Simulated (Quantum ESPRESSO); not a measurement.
## ZnSe (Stilleite): pressure against volume, fitted and tested on a withheld row

System: ZnSe (Stilleite), 1 Zn and 1 Se in the cell, space group F-43m. From the study “ZnSe (Stilleite): phonons under pressure, with a fit”.

Method: DFT LDA, scalar-relativistic, plane waves, PseudoDojo norm-conserving pseudopotentials (Quantum ESPRESSO 7.5). Settings shared by all rows: cutoff 95 Ry, 8×8×8 k-mesh, fixed occupations, SCF threshold 1.00e-12 Ry.

Each row is one run; the cell is scaled evenly and the fractional positions agree within 0.0002.

Computed values, one withheld (times on 4 MPI ranks of Arm Neoverse V2, shared host):

| volume (Å³/atom) | pressure (GPa) | time |
| --- | --- | --- |
| 17.969 | 20.00 | 12 s |
| 18.466 | 16.00 | 13 s |
| 19.039 | 12.00 | 13 s |
| 19.716 | 8.00 | 13 s |
| 20.533 | ? | 12 s |
| 21.562 | 0.00 | 14 s |
| 22.96 | -4.00 | 15 s |

Q: Fit the rows given and predict the pressure at volume = 20.533 Å³/atom.

**Law.** The bulk modulus is B = −dP/d ln V, and it changes with volume, so the pressure is fitted as a parabola in u = ln(V/19.716). In symbols, P = c0 + c1 u + c2 u², with pressure in GPa.

**Fit.** Least squares on 6 rows gives c0 = 8.0229, c1 = -109.313 and c2 = 202.405.

| volume (Å³/atom) | u | computed | fit | computed − fit |
| --- | --- | --- | --- | --- |
| 17.969 | -0.092782 | 20.00 | 19.908 | 0.092 |
| 18.466 | -0.065499 | 16.00 | 16.051 | -0.051 |
| 19.039 | -0.034941 | 12.00 | 12.090 | -0.090 |
| 19.716 | 0 | 8.00 | 8.023 | -0.023 |
| 21.562 | 0.089502 | 0.00 | -0.139 | 0.139 |
| 22.96 | 0.15232 | -4.00 | -3.932 | -0.068 |

At V = 19.716, where u = 0, the slope gives B = −dP/d ln V = 109 GPa. The fit crosses zero pressure at u = 0.0876, V = 21.52 Å³/atom.

**Prediction.** At volume = 20.533 Å³/atom, u = 0.040603, so the law predicts 3.918 GPa. The computed value is 4.00 GPa, 0.082 above the prediction. The row lies between fitted rows, so this is an interpolation. The miss is about equal to the rms residual of the fit, 0.085.

[Hosts, paths, dates, database ids (printed as entryN), source tags and the programs' standing remarks are cut or masked in the printed files.]
